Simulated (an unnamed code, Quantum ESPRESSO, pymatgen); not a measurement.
# How much do settings and programs move the PBEsol cell of HfMo2?

A determination of HfMo2 (Metallofizika (Akad. Nauk Ukraiskoi SSR, Inst. Metallofiziki) 46 84 1973; from the Crystallography Open Database) has the symmetry Fd-3m by its coordinates and, in the standard setting, a = 7.5500 Å; the temperature isn't stated. Of 3 other database entries left by a screen for date, conditions and known doubts (one for each paper, copies merged, outliers from papers on other subjects dropped), 2 agree within 0.3 % on the edges; their volumes differ by -0.2 to +1.1 %. The edges are given to two decimals, so volume errors under about 0.2 % aren't resolved. The calculations give a static lattice, without the thermal and zero-point expansion that the measured cell holds, so a cell somewhat smaller than measured can be the better one. Before PBEsol is judged against this, how far do numerical settings and the program move its result?

Main program and level: unnamed code; plane-wave DFT, scalar-relativistic, without spin-orbit coupling; levels PBEsol, program as each step says.

## Step 1: The starting structure

The structure is cubic, space group Fd-3m (No. 227). The conventional cell has a = 7.550 Å, b = 7.550 Å, c = 7.550 Å, α = 90.00°, β = 90.00°, γ = 90.00°. Nearest to Hf lie 12 Mo at 3.13 Å and 4 Hf at 3.27 Å. Nearest to Mo lie 6 Mo at 2.67 Å and 6 Hf at 3.13 Å. Farther neighbours are not listed.

As a file:

```cif
data_structure
_symmetry_space_group_name_H-M 'P 1'
_symmetry_Int_Tables_number 1
_cell_length_a 5.3387
_cell_length_b 5.3387
_cell_length_c 5.3387
_cell_angle_alpha 60.000
_cell_angle_beta 60.000
_cell_angle_gamma 60.000
_cell_volume 107.59
loop_
_atom_site_label
_atom_site_type_symbol
_atom_site_fract_x
_atom_site_fract_y
_atom_site_fract_z
_atom_site_occupancy
Hf1 Hf 0.00000 0.00000 0.00000 1
Hf2 Hf 0.25000 0.25000 0.25000 1
Mo3 Mo 0.62500 0.62500 0.62500 1
Mo4 Mo 0.12500 0.62500 0.62500 1
Mo5 Mo 0.62500 0.62500 0.12500 1
Mo6 Mo 0.62500 0.12500 0.62500 1
```

## Step 2: PBEsol, the base run

The work starts with PBEsol at the base settings of this series. The cutoff is 420 eV.

Input file input.yaml:

```yaml
crystal:
  lattice:
    - [0.0, 3.775, 3.775]
    - [3.775, 0.0, 3.775]
    - [3.775, 3.775, 0.0]
  atoms:
    - { symbol: Hf, position: [0.0, 0.0, 0.0] }
    - { symbol: Hf, position: [0.25, 0.25, 0.25] }
    - { symbol: Mo, position: [0.625, 0.625, 0.625] }
    - { symbol: Mo, position: [0.125, 0.625, 0.625] }
    - { symbol: Mo, position: [0.625, 0.625, 0.125] }
    - { symbol: Mo, position: [0.625, 0.125, 0.625] }
kpoints:
  mp_grid: { grid: [8, 8, 8] }
scf:
  occupations: { method: fermi_dirac, width: 0.05 }
hamiltonian:
  xc: pbesol
  pseudopotentials: { kind: paw, paw: { folder: soft_1 }, xc_functional: pbe }
relax:
  f_tol: 0.01
  max_steps: 60
  cell: { stress_tol: 0.02 }
output:
  forces: true
  stress: true
  write_density: true
  write_potential: true
  elf: true
  volumetric_format: npy
```

Command:

```bash
dft run input.yaml --threads 4 --pin off --max-ram 10240MiB --backend cpu --events-out ev --progress --plain --runs-dir out
```

Numbers of over 12 decimals in the logs are rounded to 6 here.

Output:

```text
Engine: dft, aarch64-unknown-linux-gnu
Pseudopotentials: kind: paw
Pseudopotential: Hf, paw, valence charge 26, recommended cutoff 420 eV (normal), soft_1/Hf.paw
Pseudopotential: Mo, paw, valence charge 14, recommended cutoff 420 eV (normal), soft_1/Mo.paw
Functional definition: PBEsol
  exchange = pbesol_x
  correlation = pbesol_c
Crystal: 6 atoms, lattice volume = 107.592 Å³
Basis set: ecut = 420 eV, 2085 PW (Γ), exchange–correlation on 72×72×72 points (8 copies of the dense FFT grid, shifted against one another)
Bands: 65, of which v1, the nominal top of the filled ones, is band 54 counted from 1 (53 counted from 0)
Symmetry: 48 space group operations
Space group: Fd-3m (ITA 227), of the structure as read, at distance tolerance 4.8e-5 Å
k-points: 29 of 512
Non-local potential: Hf, projectors of the file, l = 0: 3, l = 1: 2, l = 2: 2, l = 3: 3
Non-local potential: Mo, projectors of the file, l = 0: 3, l = 1: 2, l = 2: 2, l = 3: 1
PAW form: soft (Blöchl's): semilocal exchange-correlation on the pseudo side does not see the compensation charge
PAW frozen core: Hf, regenerated for the run's functional, and the local potential with it (the file was generated under x = pbe(κ = 0.804, μ = 0.219515), c = pbe(β = 0.066725))
PAW frozen core: Mo, regenerated for the run's functional, and the local potential with it (the file was generated under x = pbe(κ = 0.804, μ = 0.219515), c = pbe(β = 0.066725))
PAW one-centre angular grid: Hf, 590 points (default); XC on 64 Gauss nodes
PAW one-centre angular grid: Mo, 590 points (default); XC on 64 Gauss nodes
Initial density: superposition of atomic densities (chi_scale 0.1, normalization cell, long waves kept (reshape's long-wave potential 0.00 eV rms))
Initial wavefunctions: pseudopotential atomic-orbital guess
Functional: x = pbesol(κ = 0.804, μ = 0.123457), c = pbesol(β = 0.046)
SCF iter   1: F=—  HF=-50808.287706 eV  |F-HF|=—  |Δ(HF+E_count)|=         —  Δρ=2.13e-1  dr2=1.39e2  ethr=3.10e-3  ⟨swp⟩=4.9  Hψ=5507  notcnv=0  defer=5
preconditioner: auto → Kerker (q_TF=auto, 2.730 Å⁻¹)  [metal: Δε(μ)=0.029 eV  Ē_g=20.017 eV  σ=0.050 eV  W_gap=0.14  n_scr=26 (ndim 8)  ℏωp=35.1 eV  f_vac=0.000  D(μ)=4.30/eV (n_scr^D=26)]
SCF iter   2: F=—  HF=-50794.208946 eV  |F-HF|=—  |Δ(HF+E_count)|=    1.41e1  Δρ=1.15e-1  dr2=3.96e1  ethr=3.10e-3  ⟨swp⟩=3.0  Hψ=4096  notcnv=0  defer=66
SCF iter   3: F=—  HF=-50789.167394 eV  |F-HF|=—  |Δ(HF+E_count)|=    5.04e0  Δρ=2.21e-2  dr2=6.88e-1  ethr=3.10e-3  ⟨swp⟩=3.3  Hψ=4682  notcnv=0  defer=50
SCF iter   4: F=—  HF=-50788.570244 eV  |F-HF|=—  |Δ(HF+E_count)|=   5.97e-1  Δρ=1.44e-2  dr2=1.63e-1  ethr=6.37e-4  ⟨swp⟩=2.2  Hψ=4014  notcnv=0  defer=46
SCF iter   5: F=—  HF=-50788.553244 eV  |F-HF|=—  |Δ(HF+E_count)|=   1.70e-2  Δρ=3.19e-3  dr2=1.58e-2  ethr=1.50e-4  ⟨swp⟩=2.2  Hψ=3519  notcnv=0  defer=46
SCF iter   6: F=—  HF=-50788.549833 eV  |F-HF|=—  |Δ(HF+E_count)|=   3.41e-3  Δρ=1.15e-3  dr2=9.06e-4  ethr=1.47e-5  ⟨swp⟩=2.1  Hψ=3430  notcnv=0  defer=46
SCF iter   7: F=—  HF=-50788.549578 eV  |F-HF|=—  |Δ(HF+E_count)|=   2.55e-4  Δρ=1.65e-4  dr2=2.46e-5  ethr=8.39e-7  ⟨swp⟩=2.1  Hψ=2718  notcnv=0  defer=46
SCF iter   8: F=—  HF=-50788.549603 eV  |F-HF|=—  |Δ(HF+E_count)|=   2.45e-5  Δρ=1.02e-4  dr2=1.20e-5  ethr=2.28e-8  ⟨swp⟩=2.5  Hψ=3495  notcnv=0  defer=46
SCF iter   9: F=—  HF=-50788.549598 eV  |F-HF|=—  |Δ(HF+E_count)|=   4.74e-6  Δρ=3.44e-5  dr2=1.28e-6  ethr=1.11e-8  ⟨swp⟩=2.0  Hψ=2685  notcnv=0  defer=46
SCF iter  10: F=-50788.549597 eV  HF=-50788.549597 eV  |F-HF|=4.86e-9  |Δ(HF+E_count)|=   4.51e-7  Δρ=3.57e-6  dr2=1.04e-8  ethr=9.26e-11  ⟨swp⟩=8.0  Hψ=14843  notcnv=0
SCF 1 converged in 10 iterations: F = -50788.549597 eV  dr2 = 1.04e-8
  greatest PAW one-centre occupation: 0.999 electrons in one spin orbital (limit 2), on the Mo atom at site 5 (counted from 0), in its partial waves of l = 0
relax step   1: F+E_penalty+E_count = -50788.54959735 eV  Δ(F+E_penalty+E_count) = +0.000e0 eV  max|allowed force component| = 9.252e-18 eV/Å  Δτ_max = 0.0000 Å  P = -4.675 GPa  Ω = 107.592 Å³  (10 SCF iters, dr2 threshold 1.00e-7 eV, accepted)
[...]
relax step   2: F+E_penalty+E_count = -50788.44485414 eV  Δ(F+E_penalty+E_count) = +1.047e-1 eV  max|allowed force component| = 2.005e-17 eV/Å  Δτ_max = 0.0000 Å  P = +10.342 GPa  Ω = 100.540 Å³  energy of the carried Pulay correction = +1.585e-3 eV  (7 SCF iters, dr2 threshold 6.00e-7 eV, rejected (line search))
[...]
relax step   3: F+E_penalty+E_count = -50788.58651742 eV  Δ(F+E_penalty+E_count) = -3.692e-2 eV  max|allowed force component| = 5.744e-17 eV/Å  Δτ_max = 0.0000 Å  P = -0.320 GPa  Ω = 105.293 Å³  energy of the carried Pulay correction = +5.051e-4 eV  (10 SCF iters, accepted)
[...]
relax step   4: F+E_penalty+E_count = -50788.58671325 eV  Δ(F+E_penalty+E_count) = -1.958e-4 eV  max|allowed force component| = 3.778e-17 eV/Å  Δτ_max = 0.0000 Å  P = +0.011 GPa  Ω = 105.128 Å³  energy of the carried Pulay correction = +5.418e-4 eV  (6 SCF iters, dr2 threshold 2.56e-7 eV, accepted)
[...]
relax step   5: F+E_penalty+E_count = -50788.58616904 eV  Δ(F+E_penalty+E_count) = +5.442e-4 eV  max|allowed force component| = 3.392e-17 eV/Å  Δτ_max = 0.0000 Å  P = +0.012 GPa  Ω = 105.128 Å³  stress off target by 1.20e-2 GPa  SCF on the basis re-selected at this cell (its energy is not comparable with the rows above)  (6 SCF iters)
basis re-selected at this cell: Δ(F+E_penalty+E_count) = +5.442e-4 eV, ΔP = +0.001 GPa vs the last step (what re-selecting the basis moved, of the pressure what is left beyond the Pulay correction that the steps carried, after the strain that the cell walked since its last selection, with what the two solves' SCF thresholds leave and, on support functions, any second-order correction that the steps lacked; it is no m [...]
SCF converged after 6 iterations
Free energy (F): -50788.586169 eV
Harris-Foulkes:  -50788.586169 eV  (|F-HF|=1.46e-11)
Internal energy: -50788.570111 eV  (E = F + TS)
E sigma→0 (E₀):  -50788.578140 eV
Entropy (-TS):   -0.016058 eV (-2.676 meV/atom)
Fermi energy:    19.752459 eV
--- Per-component energies (eV) ---
  E_band       = -185.241234
  E_kinetic    = 2508.921343
  E_local      = -15920.942053  (includes V_loc(G=0)·N_el)
  E_nonlocal   = 734.302450
  E_hartree    = 7324.350903
  E_xc         = -1230.788509
  E_vxc        = -1387.073199  (∫ρ·V_xc dr)
  E_paw        = -27770.536777  (= ΣΔE_a)
  E_vpaw       = -769.152094  (= ΣTr[D̂ρ^β])
  E_aug_tail   = 0.000393  (compensation charges beyond the density's cutoff)
  E_ewald      = -16437.217172
  E_core_change = 3.339312  (= ΣΔE_core)
  E_smearing   = -0.016058  (= −TS)
  E_closure    = 0.000000  (closes the sum)
  Σ components = -50788.586169   (vs F -50788.586169, Δ=0.00e0)
--- Forces (eV/Å), atoms counted from 1 ---
  atom   1  Hf    -0.00000000    -0.00000000    -0.00000000
  atom   2  Hf     0.00000000     0.00000000    -0.00000000
  atom   3  Mo     0.00000000    -0.00000000    -0.00000000
  atom   4  Mo     0.00000000    -0.00000000     0.00000000
  atom   5  Mo     0.00000000    -0.00000000    -0.00000000
  atom   6  Mo     0.00000000    -0.00000000    -0.00000000
  max |Σ_I F_I| component: 1.39e-17 eV/Å
--- Stress (GPa, compression-positive) ---
        0.012010       0.000000       0.000000
        0.000000       0.012010       0.000000
        0.000000       0.000000       0.012010
  P = ⅓ Tr σ = 0.0120 GPa (0.120 kbar)
--- Band table (eV; the first three rows and the last of 29) ---
  k-point 0: bands = [... 50 lower, 20.1588, 20.1588, 20.1588, 20.6533, 20.6533, 20.6533, 21.1924, 21.1924, ... 7 higher]
  k-point 1: bands = [... 50 lower, 19.7779, 19.9329, 19.9329, 20.6766, 20.7079, 20.7079, 21.1793, 21.1793, ... 7 higher]
  k-point 2: bands = [... 50 lower, 19.1052, 19.4642, 19.4642, 20.5391, 20.7781, 20.7781, 21.1305, 21.1305, ... 7 higher]
  k-point 28: bands = [... 50 lower, 18.7752, 18.7752, 18.8374, 18.8374, 19.5400, 19.5400, 20.3841, 20.3841, ... 7 higher]
--- Relaxed structure (4 steps of the walk, 3 accepted, 1 SCFs on fresh bases) ---
  F+E_penalty+E_count = -50788.58616904 eV   max|allowed force component| = 3.392e-17 eV/Å   (the final SCF, on the basis selected at the relaxed cell)
  cell:  # Å, volume = 105.1278 Å³
    - [0, 3.745955, 3.745955]
    - [3.745955, 0, 3.745955]
    - [3.745955, 3.745955, 0]
  atoms:
    - { symbol: Hf, position: [0, 0, 0] }
    - { symbol: Hf, position: [0.25, 0.25, 0.25] }
    - { symbol: Mo, position: [0.625, 0.625, 0.625] }
    - { symbol: Mo, position: [0.125, 0.625, 0.625] }
    - { symbol: Mo, position: [0.625, 0.625, 0.125] }
    - { symbol: Mo, position: [0.625, 0.125, 0.625] }
```

The job ended after 16 s (4 threads of Arm Neoverse V2, shared host; peak memory 0.58 GiB; 61 s of CPU time).

The PAW files were generated with PBE; the program regenerates their frozen core and local potential for this functional.

The steps of the relaxation:

```tsv
step	energy less that of the first step (eV)	largest force component (eV/Å)	pressure (GPa)	volume (Å³)
1	0.0000	0.0000	-4.68	107.59
2	0.1047	0.0000	10.34	100.54
3	-0.0369	0.0000	-0.32	105.29
4	-0.0371	0.0000	0.01	105.13
5*	-0.0366	0.0000	0.01	105.13
```

Relaxation steps marked * repeat the geometry before them on a plane-wave basis chosen anew for their cell, so energy and pressure can jump there. Relaxation step 2 was tried and not accepted.

The run keeps the 48 symmetry operations that it works with, so distortions that break them were not tested.

```tsv
conventional cell, symmetrised	before	after	change
a (Å)	7.550	7.492	-0.8 %
b (Å)	7.550	7.492	-0.8 %
c (Å)	7.550	7.492	-0.8 %
volume (Å³/atom)	17.93	17.52	-2.3 %
```

The relaxed structure:

```xyz
6
Lattice="0.0000 3.7460 3.7460 3.7460 0.0000 3.7460 3.7460 3.7460 0.0000" Properties=species:S:1:pos:R:3 pbc="T T T"
Hf    0.0000    0.0000    0.0000
Hf    1.8730    1.8730    1.8730
Mo    4.6824    4.6824    4.6824
Mo    4.6824    2.8095    2.8095
Mo    2.8095    2.8095    4.6824
Mo    2.8095    4.6824    2.8095
```

Conventional cell: a = 7.4919 Å (-0.77 %); volume 17.521 Å³ an atom.

PBEsol: volume error -2.3 %.

## Step 3: PBEsol, cutoff 600 eV

This run takes the base input with another plane-wave cutoff. Stress converges more slowly with the basis than energy does, so cells feel a low cutoff first.

input.yaml: that of step 2 with these lines changed.

```diff
@@ -26,5 +26,3 @@
   stress: true
-  write_density: true
-  write_potential: true
-  elf: true
-  volumetric_format: npy
+basis:
+  ecutwfc: 600
```

Output:

```text
[...]
Crystal: 6 atoms, lattice volume = 107.592 Å³
Basis set: ecut = 600 eV, 3647 PW (Γ), exchange–correlation on 90×90×90 points (8 copies of the dense FFT grid, shifted against one another)
Bands: 65, of which v1, the nominal top of the filled ones, is band 54 counted from 1 (53 counted from 0)
Symmetry: 48 space group operations
[...]
k-points: 29 of 512
[...]
cell:  # Å, volume = 105.1224 Å³
    - [0, 3.745891, 3.745891]
    - [3.745891, 0, 3.745891]
    - [3.745891, 3.745891, 0]
  atoms:
    - { symbol: Hf, position: [0, 0, 0] }
    - { symbol: Hf, position: [0.25, 0.25, 0.25] }
    - { symbol: Mo, position: [0.625000, 0.625000, 0.625000] }
    - { symbol: Mo, position: [0.125000, 0.625000, 0.625] }
    - { symbol: Mo, position: [0.625000, 0.625000, 0.125000] }
    - { symbol: Mo, position: [0.625000, 0.125000, 0.625] }
[key lines of the parts left out:]
SCF converged after 10 iterations
Free energy (F): -50788.591319 eV
Fermi energy:    19.753231 eV
P = ⅓ Tr σ = 0.0116 GPa (0.116 kbar)
```

Wall time 22 s (4 threads); peak memory 0.74 GiB.

Conventional cell: a = 7.4918 Å (-0.77 %); volume 17.520 Å³ an atom.

PBEsol, cutoff 600 eV: volume error -2.3 %, against -2.3 % for PBEsol; the edges move by 0.00 % at most.

## Step 4: PBEsol, k-mesh 10×10×10

This run takes the base input with another k-mesh, to see whether the cell has converged in Brillouin-zone sampling.

input.yaml: that of step 3 with these lines changed.

```diff
@@ -13,3 +13,3 @@
 kpoints:
-  mp_grid: { grid: [8, 8, 8] }
+  mp_grid: { grid: [10, 10, 10] }
 scf:
@@ -26,3 +26 @@
   stress: true
-basis:
-  ecutwfc: 600
```

Output:

```text
[...]
Crystal: 6 atoms, lattice volume = 107.592 Å³
Basis set: ecut = 420 eV, 2085 PW (Γ), exchange–correlation on 72×72×72 points (8 copies of the dense FFT grid, shifted against one another)
Bands: 65, of which v1, the nominal top of the filled ones, is band 54 counted from 1 (53 counted from 0)
Symmetry: 48 space group operations
[...]
k-points: 47 of 1000
[...]
cell:  # Å, volume = 105.2244 Å³
    - [0, 3.747102, 3.747102]
    - [3.747102, 0, 3.747102]
    - [3.747102, 3.747102, 0]
  atoms:
    - { symbol: Hf, position: [0, 0, 0] }
    - { symbol: Hf, position: [0.250000, 0.250000, 0.250000] }
    - { symbol: Mo, position: [0.625000, 0.625000, 0.625000] }
    - { symbol: Mo, position: [0.125000, 0.625000, 0.625] }
    - { symbol: Mo, position: [0.625000, 0.625000, 0.125000] }
    - { symbol: Mo, position: [0.625000, 0.125000, 0.625] }
[key lines of the parts left out:]
SCF converged after 6 iterations
Free energy (F): -50788.569287 eV
Fermi energy:    19.752584 eV
P = ⅓ Tr σ = 0.0101 GPa (0.101 kbar)
```

Elapsed: 23 s, on 4 threads; peak memory 0.63 GiB; 90 s of CPU time.

Conventional cell: a = 7.4942 Å (-0.74 %); volume 17.537 Å³ an atom.

PBEsol, k-mesh 10×10×10: volume error -2.2 %, against -2.3 % for PBEsol; the edges move by 0.03 % at most.

## Step 5: PBEsol, norm-conserving

Norm-conserving potentials replace PAW as a check on the core treatment; they need a much higher cutoff.

input.yaml: that of step 4 with these lines changed.

```diff
@@ -13,3 +13,3 @@
 kpoints:
-  mp_grid: { grid: [10, 10, 10] }
+  mp_grid: { grid: [8, 8, 8] }
 scf:
@@ -18,3 +18,3 @@
   xc: pbesol
-  pseudopotentials: { kind: paw, paw: { folder: soft_1 }, xc_functional: pbe }
+  pseudopotentials: { kind: nc }
 relax:
```

Output:

```text
[...]
Crystal: 6 atoms, lattice volume = 107.592 Å³
Basis set: ecut = 1088.45545 eV, 8801 PW (Γ), exchange–correlation on 120×120×120 points (8 copies of the dense FFT grid, shifted against one another)
Bands: 48, of which v1, the nominal top of the filled ones, is band 40 counted from 1 (39 counted from 0)
Symmetry: 48 space group operations
[...]
k-points: 29 of 512
[...]
cell:  # Å, volume = 105.2835 Å³
    - [0, 3.747803, 3.747803]
    - [3.747803, 0, 3.747803]
    - [3.747803, 3.747803, 0]
  atoms:
    - { symbol: Hf, position: [0, 0, 0] }
    - { symbol: Hf, position: [0.25, 0.25, 0.25] }
    - { symbol: Mo, position: [0.625, 0.625, 0.625] }
    - { symbol: Mo, position: [0.125000, 0.625, 0.625] }
    - { symbol: Mo, position: [0.625, 0.625, 0.125000] }
    - { symbol: Mo, position: [0.625, 0.125000, 0.625] }
[key lines of the parts left out:]
SCF converged after 6 iterations
Free energy (F): -10718.680375 eV
Fermi energy:    18.391133 eV
P = ⅓ Tr σ = -0.0008 GPa (-0.008 kbar)
```

Wall time 33 s (4 threads); peak memory 0.98 GiB; 2.2 min of CPU time.

Conventional cell: a = 7.4956 Å (-0.72 %); volume 17.547 Å³ an atom.

PBEsol, norm-conserving: volume error -2.1 %, against -2.3 % for PBEsol; the edges move by 0.05 % at most.

## Step 6: PBEsol, smearing 0.01 eV

This run takes the base input with another smearing width, since occupation smearing acts like an electronic temperature.

input.yaml: that of step 5 with these lines changed.

```diff
@@ -15,6 +15,6 @@
 scf:
-  occupations: { method: fermi_dirac, width: 0.05 }
+  occupations: { method: fermi_dirac, width: 0.01 }
 hamiltonian:
   xc: pbesol
-  pseudopotentials: { kind: nc }
+  pseudopotentials: { kind: paw, paw: { folder: soft_1 }, xc_functional: pbe }
 relax:
```

Output:

```text
[...]
Crystal: 6 atoms, lattice volume = 107.592 Å³
Basis set: ecut = 420 eV, 2085 PW (Γ), exchange–correlation on 72×72×72 points (8 copies of the dense FFT grid, shifted against one another)
Bands: 65, of which v1, the nominal top of the filled ones, is band 54 counted from 1 (53 counted from 0)
Symmetry: 48 space group operations
[...]
k-points: 29 of 512
[...]
cell:  # Å, volume = 105.1120 Å³
    - [0, 3.745767, 3.745767]
    - [3.745767, 0, 3.745767]
    - [3.745767, 3.745767, 0]
  atoms:
    - { symbol: Hf, position: [0, 0, 0] }
    - { symbol: Hf, position: [0.250000, 0.250000, 0.250000] }
    - { symbol: Mo, position: [0.625, 0.625, 0.625] }
    - { symbol: Mo, position: [0.125000, 0.625, 0.625] }
    - { symbol: Mo, position: [0.625, 0.625, 0.125000] }
    - { symbol: Mo, position: [0.625, 0.125000, 0.625] }
[key lines of the parts left out:]
SCF converged after 6 iterations
Free energy (F): -50788.579640 eV
Fermi energy:    19.722085 eV
P = ⅓ Tr σ = 0.0116 GPa (0.116 kbar)
```

Wall time 15 s (4 threads); peak memory 0.57 GiB.

Conventional cell: a = 7.4915 Å (-0.77 %); volume 17.519 Å³ an atom.

PBEsol, smearing 0.01 eV: volume error -2.3 %, against -2.3 % for PBEsol; the edges move by 0.01 % at most.

(Part 1 of 2 ends here.)

[Logs are printed without paths, hosts, clocks, repeated set-up lines and the standing remarks that a program may print on its own settings, such as how far it seeks lower states.]

[Hosts, paths, dates, database ids (printed as entryN), source tags and the programs' standing remarks are cut or masked in the printed files.]

[Quantum ESPRESSO's closing line is left out.]

[This study's Quantum ESPRESSO runs used version 7.5.]
